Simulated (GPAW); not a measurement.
# Zn2CdN2: what the settings do to the optical spectrum, part 2 of 2

Aim: to see which settings the spectrum of Zn2CdN2 depends on, and what each costs.

GPAW 26.7.0; DFT, LDA, plane-wave PAW (GPAW data sets), scalar-relativistic, RPA, optical limit.

So far: The structure; Bands for the response; Dielectric function, RPA; ALDA kernel; One more variant; Local-field cutoff, 130 eV.

## (7) Fewer bands

Transitions reach only as high as the empty bands summed, and the bands left out also lower the static response.

Contents of df.py:

```python
from gpaw.response.df import DielectricFunction

df = DielectricFunction('full.gpw', frequencies={'type': 'nonlinear', 'domega0': 0.03, 'omega2': 8},
                        ecut=50,
                        eta=0.1,
                        nbands=31,
                        rate=0.05,
                        txt='df.txt')
for direction in ['x']:
    df.get_dielectric_function(xc='RPA', direction=direction, filename=f'df_{direction}.csv')
```

The run is started by

```bash
> OMP_NUM_THREADS=1 python df.py
```

Numbers of over 12 decimals in the logs are rounded to 6 here.

What it wrote:

```text
Using integrator: PointIntegrator
NonLinearFrequencyDescriptor(from 0.000 to 25.935 eV, 370 points)
Nonperiodic BCs:  [False False False]
Using integrator: PointIntegrator
NonLinearFrequencyDescriptor(from 0.000 to 25.935 eV, 370 points)
Nonperiodic BCs:  [False False False]
Using integrator: PointIntegrator

Calculating chi0 body with:
    Ground state adapter containing:
    Number of spins: 1
    Number of kpoints: 864
    Number of irreducible kpoints: 242
    Number of completely occupied states: 19
    Number of partially occupied states: 24

[...]
Integral kind: spectral function wings

Calculating drude chi0 with:
    Number of frequency points:370
    Plasma frequency decay rate: 0.05 eV

    Ground state adapter containing:
    Number of spins: 1
    Number of kpoints: 864
    Number of irreducible kpoints: 242
    Number of completely occupied states: 19
    Number of partially occupied states: 24

Symmetries of q_c:
    Direct symmetries (Uq -> q): 4
    Indirect symmetries (TUq -> q): 0
In total 4 allowed symmetries.

242 groups of equivalent kpoints. 71.990741% reduction.

Integral kind: intraband
Plasma frequency:
[[0.6 -0.j   0.  +0.12j 0.  +0.j  ]
 [0.  +0.12j 0.61-0.j   0.  +0.j  ]
 [0.  +0.j   0.  +0.j   1.23+0.j  ]]
```

Run time: 54 s. Hardware: 1 thread of Arm Neoverse V1, shared host; peak memory 0.34 GiB.

The runs together. The Im ε by photon energy; read off at these points:

```csv
photon energy (eV),base run,fewer bands
1.0,4.39,4.38
1.4,5.89,5.88
2.0,6.74,6.72
3.0,11.1,11.1
4.0,8.01,7.96
5.0,4.36,4.34
6.0,3.82,3.81
7.0,5.81,5.81
8.0,6.49,6.56
8.5,6.77,6.96
9.0,6.27,-
10.0,3.53,-
11.0,2.58,-
12.0,1.69,-
13.0,1.57,-
14.0,1.10,-
15.0,0.836,-
16.0,0.790,-
17.0,0.599,-
18.0,0.653,-
19.0,0.498,-
20.0,0.491,-
21.0,0.425,-
22.0,0.413,-
23.0,0.391,-
```

## (8) Coarser mesh, 6×6×6

The spectrum is a sum over the zone, so the mesh is the first thing to converge.

This step: DFT, LDA, plane-wave PAW (GPAW data sets), scalar-relativistic, bands at fixed density (GPAW 26.7.0).

Contents of nscf.py:

```python
from ase.dft.bandgap import bandgap
from gpaw import GPAW, FermiDirac

calc = GPAW('gs.gpw').fixed_density(kpts={'size': (6, 6, 6), 'gamma': True}, nbands=53, convergence={'bands': 47},
                                    occupations=FermiDirac(0.05), txt='nscf.txt')
print('gap (eV)', bandgap(calc, output=None)[0])
print('direct gap (eV)', bandgap(calc, direct=True, output=None)[0])
calc.write('full.gpw', mode='all')
```

The run is started by

```bash
> OMP_NUM_THREADS=1 python nscf.py
```

What it wrote:

```text
Diagonalizing LCAO Hamiltonian
Converting LCAO to pw mode
convergence criteria:
- Maximum integral of absolute [eigenst]ate change: 4e-08 eV^2 / valence electron
maximum number of iterations: 150

SCF iterations
|iter     |      energy | eigst |  dens |
|iter:   1||             | +2.75 |       |
|iter:   2||             | +2.01 |       |
|iter:   3||             | +1.50 |       |
[...]
|iter:  16||             | -6.37 |       |
|iter:  17||             | -6.97 |       |
|iter:  18||             | -7.55c|       |
SCF steps: 18
  __  _  _
 | _ |_)|_||  |
 |__||  | ||/\| - 26.7.0

Versions:
  Python: 3.12.14
  ASE:    3.29.0
  Numpy:  2.5.5
  Scipy:  1.18.1
  Libxc:  7.0.0

Input parameters:
  mode=PW(ecut=500.0),
  convergence={'bands': 47},
  gpts=array([18, 18, 32]),
  kpts=MonkhorstPack(size=(6, 6, 6), gamma=True),
  maxiter=150,
  nbands=53,
  occupations=Occupations(name='fermi-dirac', width=0.05, fixmagmom=False),
  parallel={},
  xc=XC(name='LDA')

--- standard output ---
gap (eV) 0.0
direct gap (eV) 0.0
```

Run time: 2.9 min. Hardware: 1 thread; peak memory 0.29 GiB.

## (9) Dielectric function on the coarser mesh, 6×6×6

A change of the response mesh tests the sum over the zone.

This step: DFT, LDA, plane-wave PAW (GPAW data sets), scalar-relativistic, RPA, optical limit (GPAW 26.7.0).

df.py: that of step 7 with these lines changed.

```diff
@@ -5,3 +5,3 @@
                         eta=0.1,
-                        nbands=31,
+                        nbands=47,
                         rate=0.05,
```

The run is started by

```bash
> OMP_NUM_THREADS=1 python df.py
```

What it wrote:

```text
Using integrator: PointIntegrator
NonLinearFrequencyDescriptor(from 0.000 to 42.001 eV, 442 points)
Nonperiodic BCs:  [False False False]
Using integrator: PointIntegrator
NonLinearFrequencyDescriptor(from 0.000 to 42.001 eV, 442 points)
Nonperiodic BCs:  [False False False]
Using integrator: PointIntegrator

Calculating chi0 body with:
    Ground state adapter containing:
    Number of spins: 1
    Number of kpoints: 216
    Number of irreducible kpoints: 68
    Number of completely occupied states: 19
    Number of partially occupied states: 24

[...]
Integral kind: spectral function wings

Calculating drude chi0 with:
    Number of frequency points:442
    Plasma frequency decay rate: 0.05 eV

    Ground state adapter containing:
    Number of spins: 1
    Number of kpoints: 216
    Number of irreducible kpoints: 68
    Number of completely occupied states: 19
    Number of partially occupied states: 24

Symmetries of q_c:
    Direct symmetries (Uq -> q): 4
    Indirect symmetries (TUq -> q): 0
In total 4 allowed symmetries.

68 groups of equivalent kpoints. 68.518519% reduction.

Integral kind: intraband
Plasma frequency:
[[0.24+0.j   0.  -0.25j 0.  +0.j  ]
 [0.  -0.25j 0.36+0.j   0.  +0.j  ]
 [0.  +0.j   0.  +0.j   2.44+0.j  ]]
```

Run time: 27 s. Hardware: 1 thread; peak memory 0.31 GiB.

The sum runs over mesh points 0.35 Å⁻¹ apart with no interpolation, so peaks are partly noise of the mesh, and the Drude plasma energy, a sum over the Fermi surface, isn't converged.

The Im ε has structure finer than the step of the table below, so its rows give means over 0.5 eV, whole bins alone (the curve runs from 0.305 to 23.3 eV). Peaks (eV: height): base run 1.38: 6.04, 2.98: 11.2, 4.07: 8.24, 8.45: 6.83; dielectric function on the coarser mesh, 6×6×6 0.85: 14.1, 1.21: 10.3, 2.94: 13.1, 3.98: 9.20, 7.15: 6.36, 9.15: 7.87.

The runs together. Im ε against photon energy; means over each step:

```csv
photon energy (eV),base run,"dielectric function on the coarser mesh, 6×6×6"
1.0,5.37,9.44
1.5,4.47,6.45
2.0,5.75,5.51
2.5,8.21,11.3
3.0,10.6,11.5
3.5,8.03,7.40
4.0,7.44,8.09
4.5,6.16,6.25
5.0,4.82,4.73
5.5,4.60,4.33
6.0,3.99,4.23
6.5,4.50,3.95
7.0,5.51,5.89
7.5,5.30,5.04
8.0,6.35,6.39
8.5,6.70,6.58
9.0,6.45,6.92
9.5,4.77,4.62
10.0,3.57,3.71
10.5,2.81,2.65
11.0,2.53,2.48
11.5,1.96,2.16
12.0,1.71,1.66
12.5,1.72,1.68
13.0,1.52,1.55
13.5,1.17,1.14
14.0,1.11,1.05
14.5,1.09,1.12
15.0,0.845,0.962
15.5,0.715,0.674
16.0,0.786,0.725
16.5,0.717,0.677
17.0,0.611,0.663
17.5,0.637,0.671
18.0,0.647,0.696
18.5,0.571,0.554
19.0,0.505,0.491
19.5,0.474,0.448
20.0,0.480,0.487
20.5,0.435,0.413
21.0,0.425,0.412
21.5,0.435,0.443
22.0,0.415,0.438
22.5,0.399,0.419
23.0,0.385,0.368
```

## (10) Results

The carriers' damping of 0.05 eV is typed, not computed; it shapes the response at the lowest energies. The curves end at 23 eV, about where the summed bands run out. In this version of GPAW the matrix elements of the optical limit are incomplete, which can lower ε − 1 by up to a tenth where first-row anions or d states rule, and shift it by more in d metals. GPAW's carrier term has the form −ωp²/(ω + i·rate)², which damps like twice the rate and fails at low energy, so the curves leave the lowest energies out. In the base run the sum runs over mesh points 0.17 Å⁻¹ apart with no interpolation, so peaks are partly noise of the mesh, and the Drude plasma energy, a sum over the Fermi surface, isn't converged.

[Machine, clock and banner lines and Python warnings are left out of the logs.]

[Logs are printed without paths, hosts, clocks, repeated set-up lines and the standing remarks that a program may print on its own settings, such as how far it seeks lower states.]

[Hosts, paths, dates, database ids (printed as entryN), source tags and the programs' standing remarks are cut or masked in the printed files.]
